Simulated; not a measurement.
## Angle-resolved view of the (001) face of CaGa2 (slab Ca3Ga4)

Aim: the bands that angle-resolved photoemission would see on the (001) face of CaGa2 (slab Ca3Ga4), and the vacuum level.

Program: an electronic-structure code. Level of theory: DFT, PBEsol, plane-wave PAW, default files, scalar-relativistic. Results are calculated unless marked as measured.

Most raw output is cut from this account.

## Step 1: Starting point

The structure is hexagonal, space group P6/mmm (No. 191). The conventional cell has a = 4.239 Å, b = 4.239 Å, c = 4.416 Å, α = 90.00°, β = 90.00°, γ = 120.00°. Nearest to Ga lie 3 Ga at 2.45 Å and 6 Ca at 3.30 Å. Nearest to Ca lie 12 Ga at 3.30 Å. Farther neighbours are not listed.

## Step 2: The crystal that the slab is cut from

The crystal itself, as given and without relaxation, is the reference for what the surface changes.

Contents of input.yaml:

```yaml
crystal:
  lattice:
    - [4.2388581123, 0.0, 0.0]
    - [-2.1194290561, 3.6709588083, 0.0]
    - [0.0, 0.0, 4.41640909]
  atoms:
    - { symbol: Ga, position: [0.6666666667, 0.3333333333, 0.5] }
    - { symbol: Ga, position: [0.3333333333, 0.6666666667, 0.5] }
    - { symbol: Ca, position: [0.0, 0.0, 0.0] }
kpoints:
  mp_grid: { grid: [6, 6, 6] }
scf:
  occupations: { method: fermi_dirac, width: 0.05 }
  n_extra_bands: 4
hamiltonian:
  xc: pbesol
  pseudopotentials: { kind: paw }
output:
  forces: true
  stress: true
```

On the command line:

```console
$ dft run input.yaml --threads 4 --pin off --max-ram 8192MiB --backend cpu --events-out ev --progress --plain --runs-dir out
```

The job ended after 0.73 s (4 threads of Arm Neoverse V2, shared host; peak memory 0.36 GiB).

Numbers from this step:

* free energy: -9281.6344 eV
* energy at zero smearing: -9281.6274 eV
* smearing term TS: 0.01411 eV
* Fermi energy: 8.068 eV
* symmetry operations: 24
* pressure: -1.112 GPa

The run ends at a pressure of -1.11 GPa.

## Step 3: Relaxation

System of this step: Ca3Ga4. The cell holds 7 atoms: 3 Ca and 4 Ga. Cell: a = 4.239 Å, b = 4.239 Å, c = 21.833 Å, α = 90.0°, β = 90.0°, γ = 120.0°. It derives from CaGa2. How the cell was made: not stoichiometric; both faces alike. Regions: L1, 1 atom (1 Ca); L2, 2 atoms (2 Ga); L3, 1 atom (1 Ca); rest, 3 atoms (2 Ga and 1 Ca). Vacuum lies along c.

The cut or typed positions aren't at rest, and spectra shift with geometry, so the relaxation comes first. 1 atoms are held to stand for the bulk.

Contents of input.yaml:

```yaml
crystal:
  lattice:
    - [4.2388581123, 0.0, 0.0]
    - [-2.1194290561, 3.6709588083, 0.0]
    - [0.0, 0.0, 21.83281818]
  atoms:
    - { symbol: Ca, position: [0.0, 0.0, 0.702283052] }
    - { symbol: Ga, position: [0.333333333, 0.666666667, 0.601141526] }
    - { symbol: Ga, position: [0.666666667, 0.333333333, 0.601141526] }
    - { symbol: Ca, position: [0.0, 0.0, 0.5] }
    - { symbol: Ga, position: [0.333333333, 0.666666667, 0.398858474] }
    - { symbol: Ga, position: [0.666666667, 0.333333333, 0.398858474] }
    - { symbol: Ca, position: [0.0, 0.0, 0.297716948] }
kpoints:
  mp_grid: { grid: [12, 12, 1] }
scf:
  occupations: { method: fermi_dirac, width: 0.05 }
  n_extra_bands: 8
hamiltonian:
  xc: pbesol
  pseudopotentials: { kind: paw }
output:
  forces: true
  write_potential: true
  volumetric_format: []
relax:
  f_tol: 0.03
  max_steps: 45
  constraints: [{ sites: [3] }]
```

It took 15 s on 4 threads; peak memory 0.84 GiB; 58 s of CPU time.

The steps of the relaxation:

```csv
step,energy less that of the first step (eV),largest force component (eV/Å)
1,0.0000,0.6392
2,-0.1731,0.3832
3,-0.2469,0.0301
4,-0.2486,0.0021
```

Forces are held to the 24 operations that the run works with; a distortion that breaks them can't arise in this run.

The atoms that moved most (Å):

```csv
atom,dx,dy,dz,length
Ca1,0.000,0.000,-0.411,0.411
Ca7,0.000,0.000,0.411,0.411
Ga3,0.000,0.000,-0.113,0.113
Ga2,0.000,0.000,-0.113,0.113
Ga6,0.000,0.000,0.113,0.113
Ga5,0.000,0.000,0.113,0.113
```

The relaxed structure:

```cif
data_structure
_symmetry_space_group_name_H-M 'P 1'
_symmetry_Int_Tables_number 1
_cell_length_a 4.2389
_cell_length_b 4.2389
_cell_length_c 21.8328
_cell_angle_alpha 90.000
_cell_angle_beta 90.000
_cell_angle_gamma 120.000
_cell_volume 339.73
loop_
_atom_site_label
_atom_site_type_symbol
_atom_site_fract_x
_atom_site_fract_y
_atom_site_fract_z
_atom_site_occupancy
Ca1 Ca 0.00000 0.00000 0.68348 1
Ga2 Ga 0.33333 0.66667 0.59597 1
Ga3 Ga 0.66667 0.33333 0.59597 1
Ca4 Ca 0.00000 0.00000 0.50000 1
Ga5 Ga 0.33333 0.66667 0.40403 1
Ga6 Ga 0.66667 0.33333 0.40403 1
Ca7 Ca 0.00000 0.00000 0.31652 1
```

Numbers from this step:

```
free energy               : -20356.4197 eV
energy at zero smearing   : -20356.3981 eV
smearing term TS          : 0.04314 eV
Fermi energy              : 2.771 eV
work function, upper face : 2.852 eV
work function, lower face : 2.852 eV
```

The relaxation ends 36 meV an atom lower, with a largest force component of 0.0021 eV/Å on the free atoms.

## Step 4: Layer-resolved bands, DOS and potential

This is the main run. States are solved along the surface zone's path and weighed by where they lie along the normal, since photoemission sees the top layers.

Contents of input.yaml:

```yaml
crystal:
  lattice:
    - [4.2388581123, 0.0, 0.0]
    - [-2.1194290561, 3.6709588083, 0.0]
    - [0.0, 0.0, 21.83281818]
  atoms:
    - { symbol: Ca, position: [0.0, 0.0, 0.6834791972] }
    - { symbol: Ga, position: [0.3333333333, 0.6666666667, 0.595974788] }
    - { symbol: Ga, position: [0.6666666667, 0.3333333333, 0.595974788] }
    - { symbol: Ca, position: [0.0, 0.0, 0.5] }
    - { symbol: Ga, position: [0.3333333333, 0.6666666667, 0.404025212] }
    - { symbol: Ga, position: [0.6666666667, 0.3333333333, 0.404025212] }
    - { symbol: Ca, position: [0.0, 0.0, 0.3165208028] }
kpoints:
  mp_grid: { grid: [12, 12, 1] }
scf:
  occupations: { method: fermi_dirac, width: 0.05 }
  n_extra_bands: 11
hamiltonian:
  xc: pbesol
  pseudopotentials: { kind: paw }
output:
  forces: true
  write_potential: true
  volumetric_format: []
  efg: { contact_densities: true }
  dos:
    projected: true
    de: 0.05
    e_range: [-30, 12]
    method: { smearing: { sigma: 0.15, scheme: gaussian } }
  eigenstates:
    kpoints:
      - [0.33333333, 0.33333333, 0.0]
      - [0.31666667, 0.31666667, 0.0]
      - [0.3, 0.3, 0.0]
      - [0.28333333, 0.28333333, 0.0]
      - [0.26666667, 0.26666667, 0.0]
      - [0.25, 0.25, 0.0]
      # [... 40 more points ...]
      - [0.36666667, 0.26666667, 0.0]
      - [0.35, 0.3, 0.0]
    e_range: [-8.0, 4.0]
    unfold:
      supercell_matrix: [[1, 0, 0], [0, 1, 0], [0, 0, 1]]
      layers:
        axis: 3
        edges: [0.133311, 0.428019, 0.428119, 0.571881, 0.571981, 0.866689]
```

It took 13 s on 4 threads; peak memory 1 GiB.

Numbers from this step:

| Property | Result |
| --- | --- |
| Fermi energy | 2.770 eV |
| zero of energy | Fermi level |
| share of occupied states in no projected shell | 0.0114 of the occupied states in the window |
| DOS at the Fermi level | 4.855 states/eV/cell |

A(k,E), total over k along the path and E. Zero: Fermi level.

Values in eV⁻¹, 12 rows by 16 columns, each cell a mean:
```
2.7 3.0 3.3 2.8 4.4 6.4 6.3 6.6 4.7 2.7 2.3 1.7 1.4 2.0 3.0 2.7
2.6 2.6 2.2 2.8 2.7 1.8 2.8 2.3 2.5 2.5 1.1 2.1 3.2 3.1 3.2 2.6
1.5 1.5 2.6 2.5 1.5 1.6 3.1 2.2 1.5 2.6 4.5 3.2 2.2 1.9 1.3 1.6
2.3 2.0 0.5 0.4 1.9 3.7 3.7 3.9 3.2 1.7 0.5 1.7 2.4 2.3 2.3 2.4
0.9 1.1 1.1 1.7 1.6 1.5 0.3 0.9 1.1 1.6 3.1 3.0 3.1 1.6 1.2 0.8
0.1 0.4 2.5 2.0 2.3 1.3 0.7 0.9 2.3 1.3 1.0 1.1 0.6 1.9 0.5 0.1
1.2 1.9 0.9 1.6 1.9 0.5 0.6 0.5 0.9 2.3 0.5 0.1 0.1 0.2 1.8 1.2
1.1 0.3 0.4 1.5 0.3 1.0 1.0 1.0 0.6 0.9 0.9 0.1 0.1 0.1 0.2 1.0
0.1 0.3 1.7 0.2 0.1 0.1 0.1 0.1 0.1 0.1 1.3 0.6 0.1 0.1 0.1 0.1
0.4 1.9 0.3 0.0 0.0 0.0 0.0 0.0 0.0 0.0 0.1 1.5 1.3 1.2 1.0 0.3
3.4 0.4 0.1 0.0 0.0 0.0 0.0 0.0 0.0 0.0 0.0 0.2 1.1 1.2 1.6 3.7
0.7 1.9 0.3 0.0 0.0 0.0 0.0 0.0 0.0 0.0 0.0 0.9 2.0 2.1 1.9 0.6
```
Columns: k along the path (Å⁻¹) from 0 to 2.34; rows upwards: E (eV) from -7.7 to 2.24.

A(k,E), top over k along the path and E. Zero: Fermi level.

Ten even steps from '0' (0.00 eV⁻¹) to '9' (3.07 eV⁻¹), each cell a mean:
```
234543345689899765543222236632
543344335666665431112211122245
554212443212332233100135656655
002454311111211223444442232000
012124322222322223466421211110
321110122236764222212233222233
123100002556455541000132222211
210110013231012113311212111122
001002230210001200145444210000
000112321200000221101211310000
000033004211111241011000022000
012320121000110012100000002210
222100131100000013100000000222
210000200011111100200000000012
000002000000000000020000000000
000021000000000000012000000000
000210000000000000001200000000
003100000000000000000221111000
131000000000000000000012223331
620000000000000000000000000136
132000000000000000000000113320
002200000000000000000133321000
```
Columns: k along the path (Å⁻¹) from 0 to 2.34; rows upwards: E (eV) from -7.7 to 2.24.

A(k,E), middle over k along the path and E. Zero: Fermi level.

Ten even steps from '0' (0.00 eV⁻¹) to '9' (1.54 eV⁻¹), each cell a mean:
```
112321233587579532321111113311
221234336989997641011100011122
222112476324643355100022213322
001343531122222235742211131000
122236211111211112487422311111
642430111135753211114544322356
467200001556465541000376666654
751220014231013124422335555667
014212330220001200266588642100
000333532300000222212532420000
000157115321112351033000032000
012321452001110024420000002210
223100254310001246200000000222
220000310244444200300000000012
000003100000000000030000000000
000031000000000000012000000000
000320000000000000002200000000
003200000000000000000221111000
242000000000000000000023334442
830000000000000000000000000149
143000000000000000000001123531
003300000000000000000144432000
```
Columns: k along the path (Å⁻¹) from 0 to 2.34; rows upwards: E (eV) from -7.7 to 2.24.

Peaks of A(k,E) at the labelled points: for each region the eleven nearest the zero at most, each over 6 % of that point's highest, and the highest may be left out; weight and spread sum the levels within three half widths or 0.3 eV, so near peaks share levels. Peaks of the spectral function, the first 40 of 71 rows:

```csv
point,weight on,E (eV),A (1/eV),weight near the peak,rms spread of levels (eV)
K,total,-3.8,3.352,1,0
K,total,-3.32,3.335,1,0
K,total,-0.96,6.503,2,0
K,total,-0.16,6.527,2,0
K,total,1.26,7.026,2,0
K,total,1.6,7.035,2,0
K,top,-3.8,1.243,0.369,0
K,top,-3.32,1.353,0.408,0
K,top,-0.96,1.749,0.533,0
K,top,-0.16,2.284,0.7,0
K,top,1.26,3.19,0.912,0
K,top,1.6,3.122,0.887,0
K,middle,-6.6,2.279,0.991,0.066
K,middle,-3.8,0.863,0.261,0
K,middle,-3.32,0.626,0.183,0
K,middle,-0.96,3.002,0.933,0
K,middle,-0.16,1.956,0.599,0
K,middle,1.26,0.635,0.173,0
K,middle,1.6,0.779,0.223,0
Γ,total,-3.9,3.218,1,0
Γ,total,-2.72,3.243,1,0
Γ,total,-0.74,3.924,1,0
Γ,total,-0.4,7.29,2,0
Γ,total,0,9.928,3,0.012
Γ,total,0.92,4.39,2,0.095
Γ,total,1.08,4.597,2,0.095
Γ,total,1.54,9.713,3,0.025
Γ,total,2.02,8.047,3,0.084
Γ,total,2.18,6.2,5,0.174
Γ,top,-3.9,0.922,0.285,0
Γ,top,-2.72,1.253,0.387,0
Γ,top,-0.74,1.592,0.413,0
Γ,top,-0.4,2.647,0.709,0
Γ,top,0,4.28,1.306,0.012
Γ,top,0.92,1.607,0.701,0.094
Γ,top,1.08,1.577,0.701,0.094
Γ,top,1.54,3.503,1.076,0.026
Γ,top,2.02,3.574,1.339,0.082
Γ,middle,-3.9,1.373,0.43,0
Γ,middle,-2.72,0.733,0.225,0
```

The DOS has structure finer than the step of the table below, so its rows give means over 1 eV, whole bins alone (the curve runs from -24.9 to 1.98 eV). Peaks (eV: height): total -22.8: 34.9, -21.9: 20.8, -14.6: 62.5; Ga 4p -1.7: 3.36, -1.3: 3.13, -0.8: 3.21, 0.1: 2.17; Ga 4s -8.7: 1.15, -7.5: 1.59, -6.0: 0.829, -4.8: 0.537; Ca 3d* 1.0: 4.29; Ca 4s -9.0: 0.207, -2.2: 0.341, 0.1: 1.31, 0.4: 1.39.

* holds the states left over by the projection beside any projected weight of its own. DOS against E, zero at the Fermi level; means over each step; 7 of 8 lines; values in states/eV/cell:

```csv
E (eV),total,Ga 4p,Ga 4s,Ca 3d*,Ca 4s,Ca 4p,Ga 3d
-24,0,0,0,0,0,0,0
-23,12.0,0.0979,0.0115,0,0.00660,0,0.00292
-22,6.02,0.0757,0.00705,0,0.00265,0,0.00209
-21,0.00181,1.5e-5,0,0,0,0,0
-20,0,0,0,0,0,0,0
-19,0,0,0,0,0,0,0
-18,0,0,0,0,0,0,0
-17,0,0,0,0,0,0,0
-16,0.00285,0,4.0e-6,0,2.6e-6,6.4e-7,0.00284
-15,33.9,0.0715,0.0542,0,0.00745,0.00603,33.8
-14,6.07,0.00979,0.00770,0,2.6e-4,5.6e-4,6.05
-13,0,0,0,0,0,0,0
-12,0,0,0,0,0,0,0
-11,0,0,0,0,0,0,0
-10,0.0817,0.00354,0.0561,2.0e-4,0.0207,4.6e-4,7.9e-4
-9,1.25,0.194,0.857,0.00385,0.165,0.0142,0.0116
-8,1.73,0.503,1.10,0.00907,0.0753,0.0229,0.0159
-7,0.965,0.325,0.605,0.00754,0.00658,0.0112,0.00958
-6,1.37,0.671,0.633,0.0129,0.0300,0.0123,0.00647
-5,1.04,0.529,0.470,0.0143,0.0101,0.00710,0.00616
-4,1.00,0.634,0.277,0.0192,0.0618,0.00461,0.00473
-3,2.24,1.74,0.232,0.0567,0.192,0.0201,0.00707
-2,3.49,2.83,0.198,0.145,0.266,0.0327,0.0120
-1,3.30,2.61,0.0789,0.286,0.288,0.0247,0.0134
0,4.12,1.75,0.183,1.14,1.02,0.0128,0.00903
1,5.25,1.12,0.307,3.18,0.628,0.00493,0.00870
```

Simulated valence spectra by photon energy, shown to 13 eV, since a deeper line would dwarf them at some energies; the 100 % can be that line's tail at the edge; this run's widths, added to any smearing of the DOS itself: Gaussian 0.6 eV, Lorentzian 0.1 eV plus 0.03 an eV of depth. The intensity by binding energy, zero at the Fermi level; values in % of the maximum within 13 eV:

```csv
binding energy (eV),21.2 eV,60 eV,1486.7 eV,2984.3 eV,8047.8 eV
-1,1.84,2.55,2.26,2.67,1.38
0,69.1,54.8,19.7,32.9,22.7
1,82.7,48.0,39.6,64.7,39.8
2,66.9,31.5,47.0,79.8,53.5
3,36.5,16.9,34.4,60.4,44.5
4,14.2,9.83,22.5,41.9,36.2
5,11.0,10.1,26.3,51.5,48.3
6,12.3,12.0,33.7,67.0,63.7
7,7.09,12.1,31.4,61.9,60.5
8,8.98,17.2,47.5,96.2,96.0
9,4.55,17.2,39.7,76.1,74.5
10,0.773,15.0,19.0,22.4,14.4
11,0.265,22.2,23.3,19.7,6.00
12,-,41.2,41.8,32.9,7.46
```

Maxima picked by a test of local sharpness, so broad peaks and shoulders can be missing; peaks within 0.45 eV of a curve's cut are left out. Valence peaks, by row:

```csv
photon energy (eV),binding energy (eV),height (% of the maximum within 13 eV),main shell,its share (%)
21.2,7.6,10.15,Ga 4p,77.01
21.2,5.75,13.43,Ga 4p,79.35
21.2,0.45,100,Ca 3d*,67.98
60,22.85,318.9,Ca 3p,98.46
60,14.75,2321,Ga 3d,99.93
60,5.8,12.36,Ga 4s,36.02
60,0.35,72.29,Ca 3d*,85.89
1487,22.8,564.6,Ca 3p,98.95
1487,14.75,2296,Ga 3d,99.79
1487,7.7,48.92,Ga 4s,70.09
1487,5.8,35.27,Ga 4s,61.36
1487,1.95,47.22,Ga 4p,72.66
2984,22.8,650.9,Ca 3p,99.11
2984,14.75,1735,Ga 3d,99.55
2984,7.7,100,Ga 4s,82.67
2984,5.8,70.42,Ga 4s,74.11
2984,2,80,Ga 4p,68.54
2984,0.8,65.14,Ga 4p,73.45
8048,22.8,232.7,Ca 3p,99
8048,14.75,325.4,Ga 3d,98.23
8048,7.7,100,Ga 4s,92.43
8048,5.8,67.07,Ga 4s,86.99
8048,2.05,53.8,Ga 4p,53.73
8048,0.75,40.6,Ga 4p,62.24
```

The planar mean, electrostatic potential oscillates, so the rows of the table below give means over windows of 2.18 Å about each position, cut where the curve ends. Its maxima inside the range that stand out by 2 % of the span (Å: eV): 7.7: -2.12, 9.9: -0.771, 11.9: -0.771, 14.1: -2.12. Its minima: 6.8: -7.43, 8.7: -8.19, 10.9: -6.84, 13.1: -8.19, 15.0: -7.43.

From the Fermi level. The planar mean, electrostatic potential by z; means over each step:

z (Å), planar mean, electrostatic potential (eV) and a bar from the least value:
```
     1.09       2.85 ##############################
     3.27       2.76 ##############################
     5.45       0.26 #####################
     7.63      -5.35 
     9.81      -4.50 ###
    11.99      -4.48 ###
    14.17      -5.38 
    16.35       0.13 ####################
    18.53       2.75 ##############################
    20.71       2.85 ##############################
```

Shapes are the site's partial DOS without matrix elements, which overweights lines from ligand s bands. The intensity by emission energy less the core level's binding energy, zero at the Fermi level; read off at these points; values in % of the unpolarised maximum:

```csv
emission energy less the core level's binding energy (eV),Ga K-beta valence,"Ga K-beta valence, E along x","Ga K-beta valence, E along y","Ga K-beta valence, E along z",Ga L3-N1
-24.0,1.57,1.53,1.53,1.64,0.564
-23.0,2.46,2.37,2.37,2.63,1.00
-22.0,2.54,2.43,2.43,2.76,1.000
-21.0,1.81,1.75,1.75,1.91,0.717
-20.0,1.30,1.30,1.30,1.30,0.651
-19.0,1.17,1.20,1.20,1.10,0.729
-18.0,1.23,1.29,1.29,1.09,0.895
-17.0,1.45,1.56,1.56,1.20,1.22
-16.0,1.95,2.16,2.16,1.50,2.16
-15.0,2.69,3.04,3.04,1.97,4.40
-14.0,2.77,3.14,3.14,2.01,3.61
-13.0,2.77,3.17,3.17,1.96,3.30
-12.0,3.36,3.94,3.94,2.18,4.76
-11.0,4.71,5.74,5.74,2.63,9.12
-10.0,7.75,9.93,9.93,3.37,27.4
-9.0,13.9,18.6,18.6,4.51,75.6
-8.0,21.0,28.5,28.5,6.00,99.7
-7.0,25.3,33.8,33.8,8.27,76.8
-6.0,31.3,40.6,40.6,12.7,65.3
-5.0,37.7,45.0,45.0,23.0,54.1
-4.0,51.2,52.7,52.7,48.1,37.7
-3.0,77.5,71.5,71.5,89.3,29.6
-2.0,98.5,82.0,82.0,131,22.8
-1.7,100.0,79.8,79.8,140,19.4
-1.2,95.3,69.7,69.7,145,14.4
-1.0,91.1,64.0,64.0,144,13.2
0.0,55.2,33.7,33.7,95.3,8.04
1.0,24.3,15.5,15.5,40.4,2.91
```

The spectra weight each projected shell by its atomic cross section (Dirac–Hartree–Slater) and angular factor, for linear light with the analyser at 54.7° from the polarisation. Broadening, on top of any smearing of the DOS itself: a Gaussian of 0.6 eV and a Lorentzian of 0.1 eV plus 0.03 times the binding energy (full widths), Fermi edge at 300 K. Each atom is damped by exp[−depth/(λ cos θ)], θ = 60° from the normal, λ from the universal curve. Curves are cut 10 eV under the photon energy, above any shell that the free atom's threshold puts out of reach, or at the lower edge of the window: 11.2 eV at 21.2 eV, 24.9 eV at 60 eV, 24.9 eV at 1486.7 eV, 24.9 eV at 2984.3 eV and 24.9 eV at 8047.8 eV. A star in tables and legends marks shells that hold the states left over by the projection (1.1 % of the filled ones), a stand-in for orbitals that the files don't project on. Dipole terms alone, which is rough above 3 keV; no background, satellites or final-state effects.

Share of each shell in the spectrum's area (%), by photon energy:

```csv
shell,21.2 eV,60 eV,1486.7 eV,2984.3 eV,8047.8 eV
Ca 4s,2.1,0.3,0.3,0.7,1.7
Ca 3p,0.0,13.6,24.4,30.4,32.5
Ga 4s,0.6,0.8,3.2,8.2,27.3
Ga 4p,53.0,0.4,2.8,4.8,7.7
Ga 3d,0.0,82.0,69.3,55.9,30.8
Ca 3d*,44.3,3.0,0.0,0.0,0.0
```

Cross sections used, in Mb an electron:

```csv
shell,21.2 eV,60 eV,1486.7 eV,2984.3 eV,8047.8 eV
Ca 4s,0.084,0.036,1.7e-4,3.6e-5,3.2e-6
Ca 3p,-,0.17,0.0011,1.4e-4,5.2e-6
Ga 4s,0.0091,0.060,5.8e-4,1.5e-4,1.6e-5
Ga 4p,0.35,0.013,2.1e-4,3.6e-5,1.9e-6
Ga 3d,-,0.76,0.0015,1.2e-4,2.2e-6
Ca 3d*,3.3,0.77,3.2e-5,1.8e-6,2.4e-8
```

Regions along c: top from 12.5 to 18.9 Å, middle from 9.3 to 12.5 Å.

States with weight above 0.08 nearest the zero at K of the zone, within the window kept, -7.9 to 2.3 eV (levels that the program groups as degenerate share a row):

```csv
E (eV),"weight, total","weight, top","weight, middle"
-6.63,2.00,0.73,0.54
-6.49,2.00,0.77,0.45
-3.80,1.00,0.37,0.26
-3.33,1.00,0.41,0.18
-0.96,2.00,0.53,0.93
-0.15,2.00,0.70,0.60
1.26,2.00,0.91,0.17
1.59,2.00,0.89,0.22
```

States with weight above 0.08 nearest the zero at Γ of the zone, within the window kept, -7.9 to 2.3 eV (levels that the program groups as degenerate share a row):

```csv
E (eV),"weight, total","weight, top","weight, middle"
-0.74,1.00,0.41,0.16
-0.40,2.00,0.71,0.58
-0.03,1.00,0.44,0.10
0.00,2.00,0.87,0.27
0.90,1.00,0.37,0.21
1.09,1.00,0.33,0.34
1.51,1.00,0.40,0.21
1.56,2.00,0.68,0.64
2.01,2.00,0.93,0.14
2.19,1.00,0.41,0.15
```

States with weight above 0.08 nearest the zero at M of the zone, within the window kept, -7.9 to 2.3 eV (levels that the program groups as degenerate share a row):

```csv
E (eV),"weight, total","weight, top","weight, middle"
-1.82,1.00,0.38,0.24
-1.69,1.00,0.40,0.21
-1.46,1.00,0.26,0.47
-0.97,1.00,0.30,0.41
-0.69,1.00,0.32,0.37
-0.13,1.00,0.44,0.12
-0.06,1.00,0.32,0.36
0.92,1.00,0.48,0.04
1.04,1.00,0.41,0.17
1.04,1.00,0.47,0.06
```

The largest force component on a free atom is 0.002 eV/Å, so the atoms are at rest for these settings too. At the Fermi level the DOS is 4.85 states/eV a cell.

(Part 1 of 2 ends here.)

[Logs are printed without paths, hosts, clocks, repeated set-up lines and the standing remarks that a program may print on its own settings, such as how far it seeks lower states.]

[Hosts, paths, dates, database ids (printed as entryN), source tags and the programs' standing remarks are cut or masked in the printed files.]

[Maps of the electrostatic potential energy from the program leave out the sawtooth potential of an applied field or a dipole correction, so their vacuum need not be flat; work functions include it.]
